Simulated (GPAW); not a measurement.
Planning a run of GPAW 26.7.0 on K2S (Fm-3m). The input:

```python
import json
import numpy as np
from gpaw.mpi import world
from gpaw.response.g0w0 import G0W0

gw = G0W0('full.gpw',
    filename='gw',
    kpts=[0, 5],
    bands=(10, 14),
    ecut=65,
    nbands=120,
    integrate_gamma='WS',
    ppa=True)
gw.calculate()
res = {mode: {k: v for k, v in r.items() if k != 'sigma_eskwn'}
       for mode, r in gw.all_results.items()}

if world.rank == 0:
    with open('result.json', 'w') as f:
        json.dump(res, f, default=lambda x: x.tolist())
```

```sh
mpirun -n 4 gpaw python run.py
```

The stored states that it reads are on a 4×4×4 mesh. The structure is cubic, space group Fm-3m (No. 225). The conventional cell has a = 7.391 Å, b = 7.391 Å, c = 7.391 Å, α = 90.00°, β = 90.00°, γ = 90.00°. Nearest to K lie 4 S at 3.20 Å. S has 8 K at 3.20 Å nearest. Farther neighbours and most contacts between anions are not listed.

**Question.** How long will it take on 4 MPI ranks of Arm Neoverse V2, shared host, and how much memory?

It took 39 s; on shared hardware allow 20 s to 78 s. Peak host memory was 1.3 GiB.

The screening grows as filled bands × empty bands × pairs of k points, times the square of the screening basis for the matrix.

[Paths, hosts, dates, memory and timing lines, banners, echoed tables and standing remarks are left out of the program output.]

[Logs are printed without paths, hosts, clocks, repeated set-up lines and the standing remarks that a program may print on its own settings, such as how far it seeks lower states.]

[Runs of the session that timed out or met a known fault of the program may be left out.]

[Hosts, paths, dates, database ids (printed as entryN), source tags and the programs' standing remarks are cut or masked in the printed files.]
